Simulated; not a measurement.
# Ba2CeSnO6 (Fm-3m): the gap up the ladder of methods, part 2 of 3

Aim: the gap of Ba2CeSnO6 (Fm-3m) at several levels of theory on one structure, with the time that each takes.

Density functionals, hybrids and G0W0, plane waves, PAW. Known limits of the many-body steps: finite bands, screening cutoff and k mesh; no spin-orbit coupling in G0W0; no spin polarisation.

So far. Step 4 (PBE on the 6×6×6 mesh): Over mesh and path the gap is 2.187 eV, from k = Γ to k = (0.500, 0.500, 0.500). The least direct gap found is 2.189 eV, at k = Γ. PBE against PBEsol: 2.187 − 2.184 = +0.003 eV, with the same mesh, files and cutoff, and both edges at the same k points. Step 5 (PBE+SOC on the 6×6×6 mesh): Over mesh and listed points the gap is 2.122 eV, from k = Γ to k = (0.500, 0.000, 0.500). The least direct gap found is 2.131 eV, at k = Γ. PBE+SOC against PBE: 2.122 − 2.187 = −0.065 eV.

In doubt: one-shot GW on d or f shells is unsure (steps 10, 11, 12), so the values of those runs are not to be relied on; masses and optical values from hybrid runs of this build are listed as unsure, which bears on the screening that GW takes from such a start.

**6. r2SCAN on the 6×6×6 mesh**

r2SCAN is a meta-GGA: it depends on the kinetic-energy density as well as on the density and its gradient.

This step: DFT, r2SCAN, plane waves, PAW; PAW set soft_1.

input.yaml

```yaml
crystal:
  lattice:
    - [0.0, 4.32948904, 4.32948904]
    - [4.32948904, 0.0, 4.32948904]
    - [4.32948904, 4.32948904, 0.0]
  atoms:
    - { symbol: Ba, position: [0.25, 0.25, 0.25] }
    - { symbol: Ba, position: [0.75, 0.75, 0.75] }
    - { symbol: Ce, position: [0.0, 0.0, 0.0] }
    - { symbol: Sn, position: [0.5, 0.5, 0.5] }
    - { symbol: O, position: [0.74212518, 0.25787482, 0.25787482] }
    - { symbol: O, position: [0.25787482, 0.74212518, 0.74212518] }
    - { symbol: O, position: [0.25787482, 0.74212518, 0.25787482] }
    - { symbol: O, position: [0.74212518, 0.25787482, 0.74212518] }
    - { symbol: O, position: [0.25787482, 0.25787482, 0.74212518] }
    - { symbol: O, position: [0.74212518, 0.74212518, 0.25787482] }
kpoints:
  mp_grid: { grid: [6, 6, 6] }
  band_path:
    path:
      - [0.0, 0.0, 0.0]
      - [0.5, 0.0, 0.5]
      - [0.625, 0.25, 0.625]
      - [0.375, 0.375, 0.75]
      - [0.5, 0.5, 0.5]
      - [0.5, 0.25, 0.75]
    npoints: 1
hamiltonian:
  xc: r2scan
  pseudopotentials: { kind: paw, paw: { folder: soft_1 } }
scf:
  occupations: { method: fixed }
  n_extra_bands: 7
output:
  eigenvalues: true
  forces: true
  stress: true
```

The run is started by

```sh
$ dft run input.yaml --threads 2 --pin off --max-ram 92160MiB --backend cuda --events-out ev --progress --plain --runs-dir out --devices 1 --max-vram 13GiB
```

Numbers of over 12 decimals in the logs are rounded to 6 here.

The program printed:

```text
[...]
GPUs: using 1 of 1 available (devices: 1).
[...]
GPU FFT provider: cuFFT
GPU libraries: cuBLAS 13.8.2, cuFFT 12.4.0, cuSOLVER 12.3.4
Crystal: 10 atoms, lattice volume = 162.308 Å³
Basis set: ecut = 500 eV, 4111 PW (Γ), exchange–correlation on 180×180×180 points (64 copies of the dense FFT grid, shifted against one another)
[...]
k-point 0: bands = [... 37 lower, 7.8544, 8.5921, 8.5921, 8.5921, 11.0746, 11.4066, 11.4066, 11.4066, ... 3 higher]
  k-point 1: bands = [... 37 lower, 7.8673, 8.4945, 8.4945, 8.5124, 11.0746, 11.3945, 11.3945, 11.4193, ... 3 higher]
  k-point 2: bands = [... 37 lower, 7.9589, 8.3059, 8.3833, 8.3833, 11.0733, 11.3756, 11.3756, 11.4438, ... 3 higher]
  k-point 15: bands = [... 37 lower, 7.8428, 7.9400, 8.1946, 8.4746, 11.0762, 11.3651, 11.3764, 11.3984, ... 3 higher]
[key lines of the parts left out:]
SCF converged after 10 iterations
Free energy (F): -27983.215636 eV
Fermi energy:    8.592114 eV
P = ⅓ Tr σ = -4.0111 GPa (-40.111 kbar)
```

It took 11 s on 1 × NVIDIA H100 80GB HBM3 (shared by 6 runs) with 2 threads of AMD EPYC 7R13 (Zen 3), shared host; peak memory 1.2 GiB; 12 s of CPU time.

This step gave:

- pressure: -4.011 GPa
- gap: 2.480 eV
- valence top at: Γ
- conduction bottom at: L
- least direct gap: 2.482 eV

Over mesh and listed points the gap is 2.480 eV, from k = Γ to k = (0.500, 0.500, 0.500). The least direct gap found is 2.482 eV, at k = Γ. The pressure in this cell is -4 GPa; the cell is kept. r2SCAN against PBE: 2.480 − 2.187 = +0.293 eV. The runs also differ in plane-wave cutoff (420 eV and 500 eV), so how much of this comes from the functional alone is not known.

**7. HSE06 on the 4×4×4 mesh**

HSE06 mixes in a quarter of exact exchange at short range.

This step: DFT, HSE06, plane waves, PAW; PAW set soft_1.

input.yaml: that of step 6 with these lines changed.

```diff
@@ -17,3 +17,3 @@
 kpoints:
-  mp_grid: { grid: [6, 6, 6] }
+  mp_grid: { grid: [4, 4, 4] }
   band_path:
@@ -28,3 +28,3 @@
 hamiltonian:
-  xc: r2scan
+  xc: hse06
   pseudopotentials: { kind: paw, paw: { folder: soft_1 } }
@@ -35,3 +35 @@
   eigenvalues: true
-  forces: true
-  stress: true
```

The program printed:

```text
[...]
GPUs: using 1 of 1 available (devices: 1).
[...]
davidson cushion auto → on  (no smearing: the cushion is to keep the highest requested band from converging to the state above it; pin scf.eigensolver.cushion to override)
[...]
GPU FFT provider: cuFFT
GPU libraries: cuBLAS 13.8.2, cuFFT 12.4.0, cuSOLVER 12.3.4
Crystal: 10 atoms, lattice volume = 162.308 Å³
Basis set: ecut = 420 eV, 3143 PW (Γ)
[...]
Fermi energy:    7.884554 eV
[...]
--- Band table (eV; the first three rows and the last of 8) ---
  k-point 0: bands = [... 37 lower, 7.1312, 7.8846, 7.8846, 7.8846, 12.0424, 12.2552, 12.2552, 12.2552, ... 3 higher]
  k-point 1: bands = [... 37 lower, 7.1947, 7.6907, 7.6907, 7.7058, 12.0406, 12.1979, 12.2309, 12.2309, ... 3 higher]
  k-point 2: bands = [... 37 lower, 7.2918, 7.3239, 7.7315, 7.7315, 12.0300, 12.0374, 12.2127, 12.2127, ... 3 higher]
  k-point 7: bands = [... 37 lower, 6.9188, 7.1603, 7.6265, 7.6265, 12.0441, 12.2094, 12.2293, 12.2293, ... 3 higher]
[key lines of the parts left out:]
Free energy (F): -27931.977400 eV
```

Elapsed: 46 s, on 1 × NVIDIA H100 80GB HBM3 (shared by 6 runs) with 2 threads; peak memory 1.5 GiB.

This step gave:

* gap: 4.145 eV
* valence top at: Γ
* conduction bottom at: L
* least direct gap: 4.158 eV
* exact-exchange fraction: 0.25

Over mesh and listed points the gap is 4.145 eV, from k = Γ to k = (0.500, 0.500, 0.500). The least direct gap found is 4.158 eV, at k = Γ. HSE06 against PBE: 4.145 − 2.187 = +1.958 eV. The runs also differ in mesh (6×6×6 and 4×4×4), so how much of this comes from the functional alone is not known.

**8. PBE0 on the 4×4×4 mesh**

PBE0 mixes in a quarter of exact exchange at all distances.

This step: DFT, PBE0, plane waves, PAW; PAW set soft_1.

input.yaml: that of step 7 with these lines changed.

```diff
@@ -28,3 +28,3 @@
 hamiltonian:
-  xc: hse06
+  xc: pbe0
   pseudopotentials: { kind: paw, paw: { folder: soft_1 } }
```

The program printed:

```text
[...]
GPUs: using 1 of 1 available (devices: 1).
[...]
GPU FFT provider: cuFFT
GPU libraries: cuBLAS 13.8.2, cuFFT 12.4.0, cuSOLVER 12.3.4
Crystal: 10 atoms, lattice volume = 162.308 Å³
Basis set: ecut = 420 eV, 3143 PW (Γ)
Bands: 48, of which v1, the nominal top of the filled ones, is band 41 counted from 1 (40 counted from 0)
Symmetry: 48 space group operations
[...]
k-points: 8 of 64
[...]
Fermi energy:    7.493528 eV
[...]
--- Band table (eV; the first three rows and the last of 8) ---
  k-point 0: bands = [... 37 lower, 6.7353, 7.4935, 7.4935, 7.4935, 12.4316, 12.6440, 12.6440, 12.6440, ... 3 higher]
  k-point 1: bands = [... 37 lower, 6.7997, 7.2955, 7.2955, 7.3130, 12.4298, 12.5789, 12.6194, 12.6194, ... 3 higher]
  k-point 2: bands = [... 37 lower, 6.8965, 6.9282, 7.3387, 7.3387, 12.4107, 12.4263, 12.6009, 12.6009, ... 3 higher]
  k-point 7: bands = [... 37 lower, 6.5159, 6.7650, 7.2305, 7.2305, 12.4336, 12.5974, 12.6174, 12.6174, ... 3 higher]
[key lines of the parts left out:]
Free energy (F): -27928.548872 eV
```

The job ended after 44 s (1 × NVIDIA H100 80GB HBM3 (shared by 6 runs) with 2 threads; peak memory 1.5 GiB; 73 s of CPU time).

This step gave:

* gap: 4.917 eV
* valence top at: Γ
* conduction bottom at: L
* least direct gap: 4.938 eV
* exact-exchange fraction: 0.25

Over mesh and listed points the gap is 4.917 eV, from k = Γ to k = (0.500, 0.500, 0.500). The least direct gap found is 4.938 eV, at k = Γ. PBE0 against HSE06: 4.917 − 4.145 = +0.772 eV, with the same mesh, files and cutoff, and both edges at the same k points.

**9. DDH-PBE0 on the 4×4×4 mesh**

The input asks for a share of exact exchange of one over the crystal's ε∞, which the program works out first.

This step: DFT, dielectric-dependent PBE0 (fraction 1/eps_inf of PBE), plane waves, PAW; PAW set soft_1.

input.yaml: that of step 8 with these lines changed.

```diff
@@ -16,2 +16,3 @@
     - { symbol: O, position: [0.74212518, 0.74212518, 0.25787482] }
+  host: atoms
 kpoints:
@@ -28,3 +29,6 @@
 hamiltonian:
-  xc: pbe0
+  xc:
+    exchange: pbe
+    correlation: pbe
+    exx: { coeff: inverse_dielectric }
   pseudopotentials: { kind: paw, paw: { folder: soft_1 } }
@@ -35 +39,5 @@
   eigenvalues: true
+  write_density: true
+  write_potential: true
+  elf: true
+  volumetric_format: npy
```

The program printed:

```text
[...]
the fraction of exact exchange is that of a crystal of Ba2Ce1Sn1O6
GPUs: using 1 of 1 available (devices: 1).
[...]
a weight of exact exchange comes from the crystal, and the text's number only plans the run
Solving k-mesh 4×4×4 for the fraction of exact exchange
[...]
Fermi energy:    7.780329 eV
[...]
--- Band table (eV; the first three rows and the last of 8) ---
  k-point 0: bands = [... 37 lower, 7.0221, 7.7803, 7.7803, 7.7803, 12.1481, 12.3706, 12.3706, 12.3706, ... 3 higher]
  k-point 1: bands = [... 37 lower, 7.0809, 7.5849, 7.5849, 7.6017, 12.1468, 12.3373, 12.3462, 12.3462, ... 3 higher]
  k-point 2: bands = [... 37 lower, 7.1881, 7.2245, 7.6207, 7.6207, 12.1434, 12.1698, 12.3280, 12.3280, ... 3 higher]
  k-point 7: bands = [... 37 lower, 6.8129, 7.0543, 7.5224, 7.5224, 12.1507, 12.3249, 12.3464, 12.3464, ... 3 higher]
[key lines of the parts left out:]
Free energy (F): -27926.022091 eV
```

Run time: 74 s. Hardware: 1 × NVIDIA H100 80GB HBM3 (shared by 6 runs) with 2 threads; peak memory 1.7 GiB.

This step gave:

* gap: 4.363 eV
* valence top at: Γ
* conduction bottom at: L
* least direct gap: 4.368 eV
* exact-exchange fraction: 0.2008

Over mesh and listed points the gap is 4.363 eV, from k = Γ to k = (0.500, 0.500, 0.500). The least direct gap found is 4.368 eV, at k = Γ. DDH-PBE0 against PBE0: 4.363 − 4.917 = −0.554 eV, with the same mesh, files and cutoff, and both edges at the same k points.

**10. G0W0@PBE, 4×4×4 mesh, 890 empty bands, screening to 180 eV, PAW set soft_1 files**

G0W0 replaces the xc potential by a self-energy built once from the orbitals of the start. Levels are corrected in the window of bands that the input names, at points of the mesh.

This step: G0W0 on PBE, plane waves, PAW; PAW set soft_1.

input.yaml

```yaml
crystal:
  lattice:
    - [0.0, 4.32948904, 4.32948904]
    - [4.32948904, 0.0, 4.32948904]
    - [4.32948904, 4.32948904, 0.0]
  atoms:
    - { symbol: Ba, position: [0.25, 0.25, 0.25] }
    - { symbol: Ba, position: [0.75, 0.75, 0.75] }
    - { symbol: Ce, position: [0.0, 0.0, 0.0] }
    - { symbol: Sn, position: [0.5, 0.5, 0.5] }
    - { symbol: O, position: [0.74212518, 0.25787482, 0.25787482] }
    - { symbol: O, position: [0.25787482, 0.74212518, 0.74212518] }
    - { symbol: O, position: [0.25787482, 0.74212518, 0.25787482] }
    - { symbol: O, position: [0.74212518, 0.25787482, 0.74212518] }
    - { symbol: O, position: [0.25787482, 0.25787482, 0.74212518] }
    - { symbol: O, position: [0.74212518, 0.74212518, 0.25787482] }
kpoints:
  mp_grid: { grid: [4, 4, 4] }
hamiltonian:
  xc: pbe
  pseudopotentials: { kind: paw, paw: { folder: soft_1 } }
scf:
  occupations: { method: fixed }
gw:
  n_empty_bands: 890
  ecut_chi: 180.0
  qp_bands: [v3, c3]
  qp_kpoints: band_edges
  screening: { model: contour_deformation }
```

The program printed:

```text
GPUs: using 1 of 1 available (devices: 1).
[...]
GPU FFT provider: cuFFT
GPU libraries: cuBLAS 13.8.2, cuFFT 12.4.0, cuSOLVER 12.3.4
Crystal: 10 atoms, lattice volume = 162.308 Å³
Basis set: ecut = 420 eV, 3143 PW (Γ)
Bands: 51, of which v1, the nominal top of the filled ones, is band 41 counted from 1 (40 counted from 0)
Symmetry: 48 space group operations
[...]
k-points: 8 of 64
[...]
7    40      8.6771   -25.2920     4.4581   -20.2023  0.7180     8.0362     8.0455  root
     7    41      8.6771   -25.2920     4.4581   -20.2023  0.7180     8.0362     8.0455  root
     7    42     11.1038   -22.5623   -12.9618   -37.4630  0.5718    13.3466    13.0425  root ?
     7    43     11.3581   -23.4226   -12.2252   -37.5581  0.5748    13.5590    13.2683  root ?
     7    44     11.3818   -23.5302   -12.2691   -37.7049  0.5732    13.5818    13.2874  root ?
[key lines of the parts left out:]
SCF converged after 12 iterations
Free energy (F): -27916.203894 eV
Fermi energy:    8.910226 eV
```

The job ended after 55 s (1 × NVIDIA H100 80GB HBM3 (shared by 6 runs) with 2 threads; peak memory 2.7 GiB; 84 s of CPU time).

This step gave:

```
bands summed                                    : 931
RPA ε∞ on this mesh (eigenvalues)               : 4.764, 4.764, 4.764
plane waves in the screening matrix             : 893
G0W0 gap over the corrected points              : 4.717 eV
k of the valence top                            : 0, 0.25, -0.25
k of the conduction bottom                      : 0, 0, -0.5
starting gap on the mesh                        : 2.187 eV
Z at the valence top                            : 0.7252
Z at the conduction bottom                      : 0.5724
least direct G0W0 gap over the corrected points : 4.721 eV
```

Over all 8 irreducible mesh points the G0W0 gap is 4.717 eV, from k = (0.000, 0.250, -0.250) to k = (0.000, 0.000, -0.500). The PBE gap of this run on the mesh is 2.187 eV. Other states bound it: the two that bound the G0W0 gap lie 2.350 eV apart in PBE, so state for state the correction is 4.717 − 2.350 = +2.367 eV, while gap against gap it is 4.717 − 2.187 = +2.530 eV. The program marks 24 of the 48 corrected levels as in doubt (Z under floor, energies apart), among them the conduction bottom.

**11. G0W0@HSE06, 4×4×4 mesh, 890 empty bands, screening to 180 eV, PAW set soft_1 files**

This step: G0W0 on HSE06, plane waves, PAW; PAW set soft_1.

input.yaml: that of step 10 with these lines changed.

```diff
@@ -19,3 +19,3 @@
 hamiltonian:
-  xc: pbe
+  xc: hse06
   pseudopotentials: { kind: paw, paw: { folder: soft_1 } }
```

The program printed:

```text
GPUs: using 1 of 1 available (devices: 1).
[...]
GPU FFT provider: cuFFT
GPU libraries: cuBLAS 13.8.2, cuFFT 12.4.0, cuSOLVER 12.3.4
Crystal: 10 atoms, lattice volume = 162.308 Å³
Basis set: ecut = 420 eV, 3143 PW (Γ)
Bands: 51, of which v1, the nominal top of the filled ones, is band 41 counted from 1 (40 counted from 0)
Symmetry: 48 space group operations
[...]
k-points: 8 of 64
[...]
1    39      7.6906   -25.3422     3.9676   -21.3332  0.7671     7.6492     7.6492  root
     1    40      7.6906   -25.3422     3.9676   -21.3332  0.7671     7.6492     7.6492  root
[...]
7    41      7.6264   -25.3384     3.9753   -21.3127  0.7673     7.5759     7.5760  root
     7    42     12.0435   -22.1211   -10.6771   -34.1040  0.6474    13.4118    13.3494  root
     7    43     12.2088   -22.8766   -10.3667   -34.5768  0.6483    13.6065    13.5424  root
     7    44     12.2287   -23.0360   -10.3434   -34.7173  0.6481    13.6311    13.5665  root
[key lines of the parts left out:]
Free energy (F): -27931.977400 eV
Fermi energy:    7.884500 eV
```

It took 2.5 min on 1 × NVIDIA H100 80GB HBM3 (shared by 6 runs) with 2 threads; peak memory 2.8 GiB.

This step gave:

* bands summed: 931
* RPA ε∞ on this mesh (eigenvalues): 3.671, 3.671, 3.671
* plane waves in the screening matrix: 893
* G0W0 gap over the corrected points: 5.485 eV
* k of the valence top: 0, 0, 0
* k of the conduction bottom: 0, -0.5, -0.5
* starting gap on the mesh: 4.145 eV
* Z at the valence top: 0.7655
* Z at the conduction bottom: 0.6480
* least direct G0W0 gap over the corrected points: 5.492 eV

Over all 8 irreducible mesh points the G0W0 gap is 5.485 eV, from k = Γ to k = (0.000, -0.500, -0.500). The HSE06 gap of this run on the mesh is 4.145 eV. Other states bound it: the two that bound the G0W0 gap lie 4.153 eV apart in HSE06, so state for state the correction is 5.485 − 4.153 = +1.332 eV, while gap against gap it is 5.485 − 4.145 = +1.340 eV. G0W0@HSE06 against G0W0@PBE with 931 bands: 5.485 − 4.717 = +0.768 eV. Mesh, set of files and cutoffs are the same, but the valence top and conduction bottom lie at other k points, so this need not be the shift of one pair of states. The program doubts an edge level of G0W0@PBE with 931 bands (4×4×4, soft_1 PAW).

**12. G0W0@PBEsol, 4×4×4 mesh, 890 empty bands, screening to 180 eV, PAW set soft_1 files**

This step: G0W0 on PBEsol, plane waves, PAW; PAW set soft_1.

input.yaml: that of step 11 with these lines changed.

```diff
@@ -19,4 +19,4 @@
 hamiltonian:
-  xc: hse06
-  pseudopotentials: { kind: paw, paw: { folder: soft_1 } }
+  xc: pbesol
+  pseudopotentials: { kind: paw, paw: { folder: soft_1 }, xc_functional: pbe }
 scf:
```

The program printed:

```text
GPUs: using 1 of 1 available (devices: 1).
[...]
GPU FFT provider: cuFFT
GPU libraries: cuBLAS 13.8.2, cuFFT 12.4.0, cuSOLVER 12.3.4
Crystal: 10 atoms, lattice volume = 162.308 Å³
Basis set: ecut = 420 eV, 3143 PW (Γ)
Bands: 51, of which v1, the nominal top of the filled ones, is band 41 counted from 1 (40 counted from 0)
Symmetry: 48 space group operations
[...]
k-points: 8 of 64
[...]
7    40      8.5142   -25.1936     4.4341   -20.1028  0.7184     7.8476     7.8576  root
     7    41      8.5142   -25.1936     4.4341   -20.1028  0.7184     7.8476     7.8576  root
     7    42     10.9440   -22.5436   -13.0027   -37.5119  0.5725    13.2271    12.9095  root ?
     7    43     11.1940   -23.4113   -12.2636   -37.6110  0.5755    13.4328    13.1301  root ?
     7    44     11.2186   -23.5243   -12.3100   -37.7648  0.5738    13.4558    13.1491  root ?
[key lines of the parts left out:]
SCF converged after 16 iterations
Free energy (F): -27537.767739 eV
Fermi energy:    8.752596 eV
```

It took 75 s on 1 × NVIDIA H100 80GB HBM3 (shared by 6 runs) with 2 threads; peak memory 2.7 GiB.

Numbers from this step:

```yaml
bands_summed: 931
rpa_eps_infinity_on_this_mesh_eigenvalues: 4.852, 4.852, 4.852
plane_waves_in_the_screening_matrix: 893
g0w0_gap_over_the_corrected_points: 4.766 eV
k_of_the_valence_top: 0, 0.25, -0.25
k_of_the_conduction_bottom: 0, 0, -0.5
starting_gap_on_the_mesh: 2.184 eV
z_at_the_valence_top: 0.7256
z_at_the_conduction_bottom: 0.5733
least_direct_g0w0_gap_over_the_corrected_points: 4.770 eV
```

Over all 8 irreducible mesh points the G0W0 gap is 4.766 eV, from k = (0.000, 0.250, -0.250) to k = (0.000, 0.000, -0.500). The PBEsol gap of this run on the mesh is 2.184 eV. Other states bound it: the two that bound the G0W0 gap lie 2.350 eV apart in PBEsol, so state for state the correction is 4.766 − 2.350 = +2.416 eV, while gap against gap it is 4.766 − 2.184 = +2.582 eV. G0W0@PBEsol against G0W0@PBE with 931 bands: 4.766 − 4.717 = +0.049 eV, with the same mesh, files and cutoffs, and both edges at the same k points. The program doubts an edge level of G0W0@PBE with 931 bands (4×4×4, soft_1 PAW). The program doubts an edge level of G0W0@PBEsol with 931 bands (4×4×4, soft_1 PAW). The program's warnings for this run: eigensolver not converged. The program marks 24 of the 48 corrected levels as in doubt (Z under floor, energies apart), among them the conduction bottom.

[end of part 2 of 3]

[Paths, hosts, dates, memory and timing lines, banners, echoed tables and standing remarks are left out of the program output.]

[Logs are printed without paths, hosts, clocks, repeated set-up lines and the standing remarks that a program may print on its own settings, such as how far it seeks lower states.]

[Runs of the session that timed out or met a known fault of the program may be left out.]

[Cells called generated may have been cut or substituted from an entry of the Crystallography Open Database or the Materials Project.]

[Hosts, paths, dates, database ids (printed as entryN), source tags and the programs' standing remarks are cut or masked in the printed files.]

[Where an RPA ε∞ is given, it is that of the G0W0 mesh and is not shown converged in it. Names of k-points follow the symmetry that the program found, which can be lower than the space group named. Band edges on a path are those of the sampled points; other points can move an edge, and change direct to indirect where valleys lie close.]

[Hybrid gaps are those of their k-mesh and are not shown converged in it.]
